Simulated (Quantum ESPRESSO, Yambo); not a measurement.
Related calculations, starting from AlAs (F-43m).

```xyz
2
Lattice="0.0000 2.8304 2.8304 2.8304 0.0000 2.8304 2.8304 2.8304 0.0000" Properties=species:S:1:pos:R:3 pbc="T T T"
Al    0.0000    0.0000    0.0000
As    1.4152    1.4152    1.4152
```

The cell and positions come from the Crystallography Open Database and are kept as given unless a step says otherwise.

G0W0 on PBE (4×4×4 mesh, Godby-Needs plasmon pole) with the bands raised and the other setting held. Program: Yambo 5.3.0.

```tsv
run	1000 / bands	G0W0 gap (eV)
548 bands, screening to 210.9 eV	1.825	2.108
395 bands, screening to 210.9 eV	2.532	2.092
261 bands, screening to 210.9 eV	3.831	2.061
79 bands, screening to 210.9 eV	12.66	1.892
44 bands, screening to 210.9 eV	22.73	1.777
```

**Question.** Fit the values against 1000 / bands by a straight line and predict the withheld run, 148 bands, screening to 210.9 eV (1000 / bands = 6.757). How good is the prediction?

Least squares: the means are x = 8.715 and y = 1.986 eV; Σ(x − x̄)(y − ȳ) = -5.168 and Σ(x − x̄)² = 321.5, so the slope is -0.01608.

G0W0: 2.126 −0.01608 x eV, with an r.m.s. residual of 0.017 eV. It predicts 2.018 eV; the run gave 1.994 eV, a miss of −0.024 eV, 7 % of the range of the series. The prediction is good.

With all rows in place the slope between neighbours lies between -0.0244 and -0.0115, so the series is no line and its intercept is not to be trusted; the two rows nearest to it give 2.150 eV.

Bands and cutoff are coupled, so one setting never gives the basis limit.

Limits: not at the basis limit; no spin-orbit coupling; coarse k mesh.

Measured cost of this study's runs, whether or not they are used above (PBE, AlAs, 2 atoms, cutoff 100 Ry), all on 4 MPI ranks of Arm Neoverse N1, shared host:

| program | run | k-mesh | bands | wall time |
| --- | --- | --- | --- | --- |
| Quantum ESPRESSO's pw.x | SCF | 6×6×6 | – | 13 s |
| Quantum ESPRESSO's pw.x | states at fixed density | 4×4×4 | 548 | 2.9 min |

Each time is that of one step. Some steps read the files of earlier runs, which need not all be listed here.

[Paths, hosts, dates, memory and timing lines, banners, echoed tables and standing remarks are left out of the program output.]

[Logs are printed without paths, hosts, clocks, repeated set-up lines and the standing remarks that a program may print on its own settings, such as how far it seeks lower states.]

[Runs of the session that timed out or met a known fault of the program may be left out.]

[Hosts, paths, dates, database ids (printed as entryN), source tags and the programs' standing remarks are cut or masked in the printed files.]

[This study's Quantum ESPRESSO runs used version 7.5.]
